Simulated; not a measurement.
# Liquid aqueous FeCl2 at 298 K (168 atoms): cost and accuracy of settings

Aim: see how far forces, energy, pressure and gap of liquid aqueous FeCl2 at 298 K (168 atoms) move when the settings change, and what each change costs. A setting counts as converged where the r.m.s. difference of forces stays under 1 % of the r.m.s. force.

Calculated with an electronic-structure code; Kohn-Sham DFT, PBE, PAW (set soft_2), plane waves.

Measured values to set the calculation against. In situ Fe K-edge EXAFS of FeCl2 aqueous solutions, fitted with a FEFF6 model of the first Fe coordination shell; the same distance was found at all concentrations (1–4 mol/L) and temperatures (25–80 °C) (“Structure and Population of Complex Ionic Species in FeCl2 Aqueous Solution by X-ray Absorption Spectroscopy”, 2022, PMC8839570): nearest Fe–O distance 2.095 Å at 298 K; nearest Fe–Cl distance 2.33 Å at 298 K; number of O about Fe 5 at 298 K; number of Cl about Fe 1 at 298 K.

### Step 1. Starting point

The cell holds 168 atoms: 55 O, 110 H, 1 Fe and 2 Cl. Its edges and angles: a = 11.886 Å, b = 11.886 Å, c = 11.886 Å, α = 90.0°, β = 90.0°, γ = 90.0°. 55 H2O, 1 Fe2+, 2 Cl- placed at random, at 1.1 g/cm³; overlaps pushed apart, then 10 ps at 398 K with divalent ions of Li, Roberts, Chakravorty and Merz (J. Chem. Theory Comput. 9, 2733 (2013)); Joung-Cheatham ions (J. Phys. Chem. B 112, 9020 (2008)); SPC/E water (Berendsen, Grigera and Straatsma, J. Phys. Chem. 91, 6269 (1987)). Snapshot after 20 ps at 298 K and fixed volume.

Limits known from the start: The network of contacts between molecules at the start is that of the classical potential that made the cell, and needn't be the one that DFT or experiment would give. The functional has no dispersion term, which matters for the binding between molecules or layers. The density was typed from a rule of thumb and may lie off the real one at this temperature. Without a Hubbard term or exact exchange, open shells on Fe are likely too delocalised. Only the Γ point is sampled, in a cell whose shortest periodic width is 12 Å.

### Step 2. Plane-wave single point

The first run fixes the reference, at a cutoff of 420 eV.

input.yaml

```yaml
crystal:
  lattice:
    - [11.8865, 0.0, 0.0]
    - [0.0, 11.8865, 0.0]
    - [0.0, 0.0, 11.8865]
  atoms:
    - { symbol: O, position: [0.22112, 0.7314, 0.517] }
    - { symbol: H, position: [0.16023, 0.70044, 0.46789] }
    - { symbol: H, position: [0.21948, 0.69249, 0.59158] }
    - { symbol: O, position: [0.99133, 0.70084, 0.75461] }
    - { symbol: H, position: [0.968, 0.68207, 0.67599] }
    - { symbol: H, position: [0.00422, 0.78373, 0.76101] }
    - { symbol: O, position: [0.34686, 0.11098, 0.80084] }
    - { symbol: H, position: [0.27697, 0.06743, 0.81804] }
    - { symbol: H, position: [0.328, 0.19267, 0.79388] }
    - { symbol: O, position: [0.96576, 0.82717, 0.25007] }
    - { symbol: H, position: [0.93787, 0.88317, 0.30632] }
    - { symbol: H, position: [0.03383, 0.85788, 0.21131] }
    - { symbol: O, position: [0.4573, 0.00351, 0.51596] }
    - { symbol: H, position: [0.37507, 0.99738, 0.49928] }
    - { symbol: H, position: [0.49187, 0.92681, 0.51514] }
    - { symbol: O, position: [0.82447, 0.77562, 0.90126] }
    - { symbol: H, position: [0.87226, 0.72496, 0.85407] }
    - { symbol: H, position: [0.87201, 0.83717, 0.93333] }
    - { symbol: O, position: [0.54794, 0.51742, 0.17182] }
    - { symbol: H, position: [0.51206, 0.45044, 0.13572] }
    - { symbol: H, position: [0.48972, 0.56107, 0.21404] }
    - { symbol: O, position: [0.22149, 0.51027, 0.31258] }
    - { symbol: H, position: [0.17489, 0.57816, 0.3298] }
    - { symbol: H, position: [0.1743, 0.44109, 0.32066] }
    - { symbol: O, position: [0.89718, 0.59814, 0.55065] }
    - { symbol: H, position: [0.82389, 0.63667, 0.53577] }
    - { symbol: H, position: [0.88525, 0.51488, 0.5524] }
    - { symbol: O, position: [0.18049, 0.85935, 0.1502] }
    - { symbol: H, position: [0.26101, 0.87761, 0.16631] }
    - { symbol: H, position: [0.17318, 0.83244, 0.07083] }
    - { symbol: O, position: [0.64002, 0.30398, 0.7684] }
    - { symbol: H, position: [0.597, 0.24741, 0.81342] }
    [... 130 atom lines left out ...]
    - { symbol: O, position: [0.74461, 0.79126, 0.60536] }
    - { symbol: H, position: [0.80695, 0.82151, 0.55765] }
    - { symbol: H, position: [0.72258, 0.84888, 0.66256] }
    - { symbol: Fe, position: [0.71457, 0.57444, 0.14617], spin: 4.0 }
    - { symbol: Cl, position: [0.89804, 0.3243, 0.91692] }
    - { symbol: Cl, position: [0.55858, 0.01357, 0.12251] }
magnetization:
  spin_polarized: true
kpoints:
  mp_grid: { grid: [1, 1, 1] }
hamiltonian:
  xc: pbe
scf:
  occupations: { method: fermi_dirac, width: 0.05 }
  lower_state_search: "off"
output:
  forces: true
  stress: true
  populations: true
  dos:
    method: { smearing: { sigma: 0.15 } }
    de: 0.1
    projected: { site_lists: { Cl: [Cl], Fe: [Fe], H: [H], O: [O] } }
  eigenvalues: true
  write_density: true
  write_potential: true
  volumetric_format: npy
  elf: true
```

Started as:

```bash
$ dft run input.yaml --threads 4 --pin off --max-ram 8192MiB --backend cpu --events-out ev --progress --plain --runs-dir out
```

Numbers of over 12 decimals in the logs are rounded to 6 here.

Output:

```text
Engine: dft, x86_64-unknown-linux-gnu
Pseudopotentials: kind: paw
Pseudopotential: O, paw, valence charge 6, recommended cutoff 420 eV (normal), O.paw
Pseudopotential: H, paw, valence charge 1, recommended cutoff 420 eV (normal), H.paw
Pseudopotential: Fe, paw, valence charge 16, recommended cutoff 420 eV (normal), Fe.paw
Pseudopotential: Cl, paw, valence charge 7, recommended cutoff 420 eV (normal), Cl.paw
[... 5 lines on functional and potentials left out ...]
Crystal: 168 atoms, lattice volume = 1679.430 Å³
Basis set: ecut = 420 eV, 32795 PW (Γ), exchange–correlation on 160×160×160 points (8 copies of the dense FFT grid, shifted against one another)
Bands: 405, of which v1, the nominal top of the filled ones, is band 235 counted from 1 (234 counted from 0)
Symmetry: 1 space group operations
Space group: P1 (ITA 1), of the structure as read, at distance tolerance 1.2e-4 Å
Magnetic group: BNS 1.1 (UNI 1), of the structure as read, at distance tolerance 1.2e-4 Å
k-points: 1
[... 9 lines on functional and potentials left out ...]
Starting moments: Σ|m| = 4 μB on 1 of 168 sites
Initial wavefunctions: pseudopotential atomic-orbital guess
Functional: x = pbe(κ = 0.804, μ = 0.219515), c = pbe(β = 0.066725)
SCF iter   1: F=—  HF=-39723.984721 eV  |F-HF|=—  |Δ(HF+E_count)|=         —  Δρ=1.11e-1 (↑6.08e-2 ↓1.11e-1)  dr2=5.75e2  dr2_m=1.99e1  M=0.001 μB ∫|m|=0.298 μB  β_m=0.30  ethr=3.10e-3  ⟨swp⟩=6.0  Hψ=3783  notcnv=0  defer=190
preconditioner: auto → Resta (q_TF=auto, 2.207 Å⁻¹)  ε∞=2.0  [insulator: Δε(μ)=0.135 eV  Ē_g=18.840 eV  σ=0.050 eV  W_gap=0.59  n_scr=304 (ndim 8)  ℏωp=19.2 eV  f_vac=0.149  D(μ)=15.58/eV (n_scr^D=80)  ε∞_Penn≈2.0]
spin=Collinear: Resta preconditioning applied to the charge; magnetization (m = ρ↑ − ρ↓) channel mixes plain (no charge-response kernel on spin).
SCF iter   2: F=—  HF=-39656.580862 eV  |F-HF|=—  |Δ(HF+E_count)|=    6.74e1  Δρ=1.07e-1 (↑1.07e-1 ↓4.23e-2)  dr2=4.73e2  dr2_m=1.99e1  M=0.016 μB ∫|m|=0.247 μB  β_m=0.30  ethr=3.10e-3  ⟨swp⟩=5.5  Hψ=1911  notcnv=0  defer=326
Mixer restart at iter 2: flushing history
preconditioner: auto → none  [metal: Δε(μ)=0.267 eV  Ē_g=14.462 eV  σ=0.050 eV  W_gap=0.50  n_scr=304 (ndim 8)  ℏωp=16.9 eV  f_vac=0.163  D(μ)=22.31/eV (n_scr^D=92)]
spin-set hold released at iteration 2 (the charge has settled, or the pull on large starting moments outlasts its swing): the magnetisation degrees of freedom join the quasi-Newton model from the next iteration; the mixer history was flushed
SCF iter   3: F=—  HF=-39782.978542 eV  |F-HF|=—  |Δ(HF+E_count)|=    1.26e2  Δρ=1.06e-1 (↑5.99e-2 ↓1.06e-1)  dr2=8.07e2  dr2_m=9.67e0  M=0.001 μB ∫|m|=0.254 μB  β_m=0.20  ethr=3.10e-3  ⟨swp⟩=6.0  Hψ=1985  notcnv=0  defer=305
SCF iter   4: F=—  HF=-39645.721555 eV  |F-HF|=—  |Δ(HF+E_count)|=    1.37e2  Δρ=7.48e-2 (↑3.24e-2 ↓7.48e-2)  dr2=2.85e2  dr2_m=8.56e0  M=0.001 μB ∫|m|=0.179 μB  β_m=0.38  ethr=3.10e-3  ⟨swp⟩=4.0  Hψ=1789  notcnv=0  defer=322
SCF iter   5: F=—  HF=-39626.196690 eV  |F-HF|=—  |Δ(HF+E_count)|=    1.95e1  Δρ=4.57e-2 (↑3.49e-2 ↓4.57e-2)  dr2=1.25e2  dr2_m=1.13e0  M=2.967 μB ∫|m|=3.107 μB  β_m=0.32  ethr=3.10e-3  ⟨swp⟩=4.5  Hψ=1460  notcnv=0  defer=323
SCF iter   6: F=—  HF=-39618.146333 eV  |F-HF|=—  |Δ(HF+E_count)|=    8.05e0  Δρ=2.39e-2 (↑1.60e-2 ↓2.39e-2)  dr2=6.36e0  dr2_m=4.15e0  M=3.890 μB ∫|m|=3.908 μB  β_m=0.48  ethr=3.10e-3  ⟨swp⟩=5.0  Hψ=1481  notcnv=0  defer=311
SCF iter   7: F=—  HF=-39620.308593 eV  |F-HF|=—  |Δ(HF+E_count)|=    2.16e0  Δρ=3.20e-2 (↑1.64e-2 ↓3.20e-2)  dr2=5.17e1  dr2_m=1.69e0  M=4.000 μB ∫|m|=4.053 μB  β_m=0.48  ethr=1.35e-3  ⟨swp⟩=3.0  Hψ=1300  notcnv=0  defer=324  recentre
SCF iter   8: F=—  HF=-39618.506052 eV  |F-HF|=—  |Δ(HF+E_count)|=    1.80e0  Δρ=1.21e-2 (↑1.21e-2 ↓1.11e-2)  dr2=3.46e0  dr2_m=1.09e0  M=4.000 μB ∫|m|=4.083 μB  β_m=0.40  ethr=1.35e-3  ⟨swp⟩=3.5  Hψ=1697  notcnv=0  defer=311
SCF iter   9: F=—  HF=-39618.313495 eV  |F-HF|=—  |Δ(HF+E_count)|=   1.93e-1  Δρ=7.53e-3 (↑7.53e-3 ↓5.69e-3)  dr2=2.22e0  dr2_m=1.81e-1  M=4.000 μB ∫|m|=4.051 μB  β_m=0.63  ethr=7.37e-4  ⟨swp⟩=2.0  Hψ=1346  notcnv=0  defer=322
[...]
SCF iter  20: F=—  HF=-39617.747765 eV  |F-HF|=—  |Δ(HF+E_count)|=   3.10e-5  Δρ=2.07e-4 (↑3.42e-5 ↓2.07e-4)  dr2=1.00e-3  dr2_m=1.71e-4  M=4.029 μB ∫|m|=4.091 μB  β_m=0.65  ethr=1.19e-7  ⟨swp⟩=3.0  Hψ=1205  notcnv=0  defer=322
SCF iter  21: F=—  HF=-39617.747698 eV  |F-HF|=—  |Δ(HF+E_count)|=   6.74e-5  Δρ=1.07e-4 (↑3.55e-5 ↓1.07e-4)  dr2=2.99e-4  dr2_m=5.08e-5  M=4.033 μB ∫|m|=4.094 μB  β_m=0.59  ethr=1.19e-7  ⟨swp⟩=2.0  Hψ=961  notcnv=0  defer=322
SCF iter  22: F=—  HF=-39617.747669 eV  |F-HF|=—  |Δ(HF+E_count)|=   2.91e-5  Δρ=6.10e-5 (↑8.96e-6 ↓6.10e-5)  dr2=7.53e-5  dr2_m=1.53e-5  M=4.034 μB ∫|m|=4.095 μB  β_m=0.56  ethr=6.35e-8  ⟨swp⟩=2.0  Hψ=908  notcnv=0  defer=322
SCF iter  23: F=—  HF=-39617.747743 eV  |F-HF|=—  |Δ(HF+E_count)|=   7.40e-5  Δρ=1.64e-5 (↑4.54e-6 ↓1.64e-5)  dr2=2.40e-6  dr2_m=1.11e-6  M=4.036 μB ∫|m|=4.096 μB  β_m=0.68  ethr=1.60e-8  ⟨swp⟩=2.0  Hψ=1119  notcnv=0  defer=322
SCF iter  24: F=—  HF=-39617.747744 eV  |F-HF|=—  |Δ(HF+E_count)|=   9.83e-7  Δρ=1.39e-5 (↑4.45e-6 ↓1.39e-5)  dr2=4.00e-6  dr2_m=6.81e-7  M=4.036 μB ∫|m|=4.096 μB  β_m=0.68  ethr=5.11e-10  ⟨swp⟩=3.0  Hψ=1081  notcnv=0  defer=322
SCF iter  25: F=—  HF=-39617.747743 eV  |F-HF|=—  |Δ(HF+E_count)|=   1.03e-7  Δρ=7.12e-6 (↑2.30e-6 ↓7.12e-6)  dr2=4.41e-7  dr2_m=1.95e-7  M=4.036 μB ∫|m|=4.097 μB  β_m=0.83  ethr=5.11e-10  ⟨swp⟩=3.0  Hψ=1081  notcnv=0  defer=322
SCF iter  26: F=—  HF=-39617.747744 eV  |F-HF|=—  |Δ(HF+E_count)|=   2.14e-7  Δρ=4.85e-6 (↑1.83e-6 ↓4.85e-6)  dr2=2.74e-7  dr2_m=8.74e-8  M=4.036 μB ∫|m|=4.097 μB  β_m=0.91  ethr=9.37e-11  ⟨swp⟩=3.0  Hψ=1081  notcnv=0  defer=322
SCF iter  27: F=—  HF=-39617.747744 eV  |F-HF|=—  |Δ(HF+E_count)|=   4.13e-7  Δρ=4.65e-6 (↑3.79e-6 ↓4.65e-6)  dr2=1.08e-6  dr2_m=1.96e-8  M=4.036 μB ∫|m|=4.096 μB  β_m=0.66  ethr=5.83e-11  ⟨swp⟩=3.0  Hψ=1200  notcnv=0  defer=322  recentre
SCF iter  28: F=—  HF=-39617.747744 eV  |F-HF|=—  |Δ(HF+E_count)|=   2.16e-7  Δρ=2.91e-6 (↑1.66e-6 ↓2.91e-6)  dr2=2.82e-7  dr2_m=1.40e-8  M=4.036 μB ∫|m|=4.097 μB  β_m=0.51  ethr=5.83e-11  ⟨swp⟩=3.0  Hψ=1204  notcnv=0  defer=322
SCF iter  29: F=-39617.747744 eV  HF=-39617.747744 eV  |F-HF|=5.49e-8  |Δ(HF+E_count)|=   4.59e-8  Δρ=1.47e-6 (↑5.13e-7 ↓1.47e-6)  dr2=5.86e-8  dr2_m=4.88e-9  M=4.036 μB ∫|m|=4.097 μB  ethr=2.13e-11  ⟨swp⟩=18.5  Hψ=8138  notcnv=0
SCF 1 converged in 29 iterations: F = -39617.747744 eV  dr2 = 5.86e-8
  greatest PAW one-centre occupation: 1.005 electrons in one spin orbital (limit 2), on the Fe atom at site 165 (counted from 0), in its partial waves of l = 1
WARN: The input density's exchange-correlation potential varies sharply where the density is thin. Do not read a vacuum level from v_tot or v_xc, or from such a field of the output density. On a cell that repeats whose density bears no net charge and no dipole along the vacuum's axis use v_es (v_loc + v_h of the components); [...]
SCF converged after 29 iterations
Magnetization: 4.0359 μB (237.0180 up, 232.9820 down)
Absolute magnetization: 4.0966 μB (∫|ρ↑−ρ↓|, with the PAW one-centre terms)
Spin contamination: 0.0237 ħ² per cell (⟨S²⟩ above its minimum at these occupations)
Per-site moments (μB) at R_I (Å): [(2.676482477088874e-6, 0.412506), (3.3835918355128686e-7, 0.412506), (4.23845674826754e-8, 0.412534), (4.003000051145841e-6, 0.412500), (-4.479523916720144e-7, 0.412500), [...]
Free energy (F): -39617.747744 eV
Harris-Foulkes:  -39617.747744 eV  (|F-HF|=5.49e-8)
Internal energy: -39617.730760 eV  (E = F + TS)
E sigma→0 (E₀):  -39617.739252 eV
Entropy (-TS):   -0.016984 eV (-0.101 meV/atom)
Fermi energy:    1.981026 eV
--- Per-component energies (eV) ---
  E_band       = -4706.950096
  E_kinetic    = 11770.508264
  E_local      = -41664.634405  (includes V_loc(G=0)·N_el)
  E_nonlocal   = 3120.821900
  E_hartree    = 15603.820965
  E_xc         = -5319.299896
  E_vxc        = -6769.401288  (∫ρ·V_xc dr)
  E_paw        = -11473.622747  (= ΣΔE_a)
  E_vpaw       = -2371.872718  (= ΣTr[D̂ρ^β])
  E_aug_tail   = 0.011637  (compensation charges beyond the density's cutoff)
  E_ewald      = -11655.336477
  E_smearing   = -0.016984  (= −TS)
  E_closure    = 0.000000  (closes the sum)
  Σ components = -39617.747744   (vs F -39617.747744, Δ=0.00e0)
--- Forces (eV/Å), atoms counted from 1 ---
  atom   1  O      0.06532034    -0.12940984    -0.09335988
  atom   2  H      0.37795951     0.13529668     0.38880052
  atom   3  H     -0.20579986     0.26751548    -0.23172388
  atom   4  O      0.47891549     0.29612325    -0.12872277
  atom   5  H     -0.11643715     0.18453342     0.55977613
  atom   6  H     -0.40898043    -0.89442304    -0.56378026
  atom   7  O      0.58966947     0.56707638     0.32617664
  atom   8  H      0.06451313     0.26257477     0.25329472
  atom   9  H     -0.14988753    -1.05769474    -0.36161125
  atom  10  O     -0.02580093     0.76374029     0.08837838
  atom  11  H      0.53641692    -0.64267345    -0.70129673
  atom  12  H     -0.30192039    -0.20843258     0.66059804
  atom  13  O      0.59638038     0.30210094    -0.14807450
  atom  14  H      0.54108340    -0.46830852     0.15179196
[...]
atom 167  Cl     0.03805317    -0.09945841    -0.14779318
  atom 168  Cl     0.33309338    -0.12479427    -0.13884834
  max |Σ_I F_I| component: 1.19e-5 eV/Å
--- Stress (GPa, compression-positive) ---
       -1.775001      -0.397443       0.027897
       -0.397443      -1.414846      -0.546989
        0.027896      -0.546994      -0.860370
  P = ⅓ Tr σ = -1.3501 GPa (-13.501 kbar)
--- Band table (eV) ---
  k-point 0 ↑: bands = ["-87.8537", "-54.8824", "-53.6727", "-53.1875", [... 389 levels ...], "11.2650", "11.2793", "11.3335", "11.3979", "11.4122", "11.4701", "11.4952", "11.5186", "11.5605", "11.5968", "11.6400", "11.6880"]
  k-point 0 ↓: bands = ["-83.6138", "-50.1047", "-49.7194", "-49.5211", [... 389 levels ...], "11.2727", "11.2901", "11.3432", "11.4065", "11.4329", "11.5006", "11.5227", "11.5562", "11.5872", "11.6059", "11.6502", "11.6954"]
--- Löwdin populations: 168 sites ---
  site symbol       q [e]    m [muB]
     0      O      6.7038     0.0000
     1      H      0.6271     0.0000
     2      H      0.6234    -0.0000
[...]
167     Cl      7.5233     0.0001
  spilling = 0.010373 (of n_electrons = 470.000000)
```

The job ended after 35 s (4 threads of AMD EPYC 9R45, shared host; peak memory 3.7 GiB).

Reading the cycles: dr2 is the Hartree energy of the density residual (eV), the measure of convergence; HF is the Harris–Foulkes estimate of the energy, which meets the free energy F at convergence.

The program notes that the exchange-correlation potential is rough where the density is thin.

Numbers from this run:

* free energy: -39617.7477 eV
* free energy per atom: -235.8199 eV/atom
* SCF cycles: 29
* pressure: -1.35 GPa
* r.m.s. force component: 0.5331 eV/Å
* longest force: 2.167 eV/Å
* Fermi energy: 1.981 eV
* gap (highest filled to lowest empty level): 0.3647 eV
* levels partly filled by over 2 per cent: 1
* total moment: 4.036 μB
* absolute moment: 4.097 μB
* spilling of the projection: 0.01037

The r.m.s. force component of 0.53 eV/Å and the pressure of -1.4 GPa set the scale for the differences below.

### Step 3. Functional revPBE

This functional strengthens the gradient correction of exchange, which tends to weaken binding against PBE.

This step: Kohn-Sham DFT, revPBE, PAW (set soft_2), plane waves.

input.yaml: that of step 2 with these lines changed.

```diff
@@ -12,3 +12,3 @@
 hamiltonian:
-  xc: pbe
+  xc: revpbe
 scf:
@@ -25,5 +25 @@
   eigenvalues: true
-  write_density: true
-  write_potential: true
-  volumetric_format: npy
-  elf: true
```

Output:

```text
[...]
Crystal: 168 atoms, lattice volume = 1679.430 Å³
Basis set: ecut = 420 eV, 32795 PW (Γ), exchange–correlation on 160×160×160 points (8 copies of the dense FFT grid, shifted against one another)
Bands: 405, of which v1, the nominal top of the filled ones, is band 235 counted from 1 (234 counted from 0)
Symmetry: 1 space group operations
[...]
k-points: 1
[... 12 lines on functional and potentials left out ...]
Starting moments: Σ|m| = 4 μB on 1 of 168 sites
[...]
SCF iter   1: F=—  HF=-39809.025735 eV  |F-HF|=—  |Δ(HF+E_count)|=         —  Δρ=1.11e-1 (↑6.06e-2 ↓1.11e-1)  dr2=5.73e2  dr2_m=1.99e1  M=0.001 μB ∫|m|=0.291 μB  β_m=0.30  ethr=3.10e-3  ⟨swp⟩=6.0  Hψ=3838  notcnv=0  defer=192
[...]
SCF iter   4: F=—  HF=-39732.820125 eV  |F-HF|=—  |Δ(HF+E_count)|=    1.37e2  Δρ=7.49e-2 (↑3.27e-2 ↓7.49e-2)  dr2=2.85e2  dr2_m=8.58e0  M=0.004 μB ∫|m|=0.180 μB  β_m=0.39  ethr=3.10e-3  ⟨swp⟩=4.0  Hψ=1789  notcnv=0  defer=322
[...]
SCF iter  26: F=—  HF=-39706.378389 eV  |F-HF|=—  |Δ(HF+E_count)|=   1.24e-6  Δρ=3.90e-6 (↑1.98e-6 ↓3.90e-6)  dr2=2.08e-7  dr2_m=7.00e-8  M=4.009 μB ∫|m|=4.074 μB  β_m=0.63  ethr=5.08e-10  ⟨swp⟩=3.0  Hψ=1202  notcnv=0  defer=322
SCF iter  27: F=-39706.378389 eV  HF=-39706.378389 eV  |F-HF|=1.78e-8  |Δ(HF+E_count)|=   8.45e-8  Δρ=1.43e-6 (↑1.00e-6 ↓1.43e-6)  dr2=3.72e-8  dr2_m=1.03e-8  M=4.009 μB ∫|m|=4.074 μB  ethr=2.13e-11  ⟨swp⟩=17.0  Hψ=6521  notcnv=0
SCF 1 converged in 27 iterations: F = -39706.378389 eV  dr2 = 3.72e-8
[...]
SCF converged after 27 iterations
Magnetization: 4.0091 μB (237.0045 up, 232.9955 down)
Absolute magnetization: 4.0741 μB (∫|ρ↑−ρ↓|, with the PAW one-centre terms)
[...]
Per-site moments (μB) at R_I (Å): [(2.0589639133882227e-6, 0.412506), (2.698586043856177e-7, 0.412506), (4.6503282695202106e-8, 0.412534), (2.9396285219403e-6, 0.412500), (-3.7663928099757214e-7, 0.412500), [...]
Free energy (F): -39706.378389 eV
[...]
Internal energy: -39706.372621 eV  (E = F + TS)
E sigma→0 (E₀):  -39706.375505 eV
Entropy (-TS):   -0.005768 eV (-0.034 meV/atom)
Fermi energy:    2.255050 eV
[...]
Σ components = -39706.378389   (vs F -39706.378389, Δ=0.00e0)
--- Forces (eV/Å), atoms counted from 1 ---
  atom   1  O      0.02798191    -0.17263682    -0.08353422
  atom   2  H      0.44038626     0.15933237     0.46434999
  atom   3  H     -0.22544110     0.30842902    -0.33622314
  atom   4  O      0.47291247     0.33283836    -0.21539073
[...]
atom 168  Cl     0.32657748    -0.11955902    -0.16028656
  max |Σ_I F_I| component: 6.32e-5 eV/Å
--- Stress (GPa, compression-positive) ---
       -0.800830      -0.446553       0.005032
       -0.446554      -0.431479      -0.562616
        0.005034      -0.562624       0.069050
  P = ⅓ Tr σ = -0.3878 GPa (-3.878 kbar)
--- Band table (eV) ---
[...]
--- Löwdin populations: 168 sites ---
  site symbol       q [e]    m [muB]
     0      O      6.7037     0.0000
     1      H      0.6266     0.0000
     2      H      0.6229    -0.0000
[...]
167     Cl      7.5337     0.0001
  spilling = 0.010523 (of n_electrons = 470.000000)
```

Elapsed: 33 s, on 4 threads; peak memory 3.7 GiB; 2.1 min of CPU time.

Forces differ from the reference by 62 meV/Å r.m.s., 12 % of their size; the pressure by +0.96 GPa and the gap by +0.14 eV.

(Part 1 of 3 ends here.)

[Logs are printed without paths, hosts, clocks, repeated set-up lines and the standing remarks that a program may print on its own settings, such as how far it seeks lower states.]

[Hosts, paths, dates, database ids (printed as entryN), source tags and the programs' standing remarks are cut or masked in the printed files.]
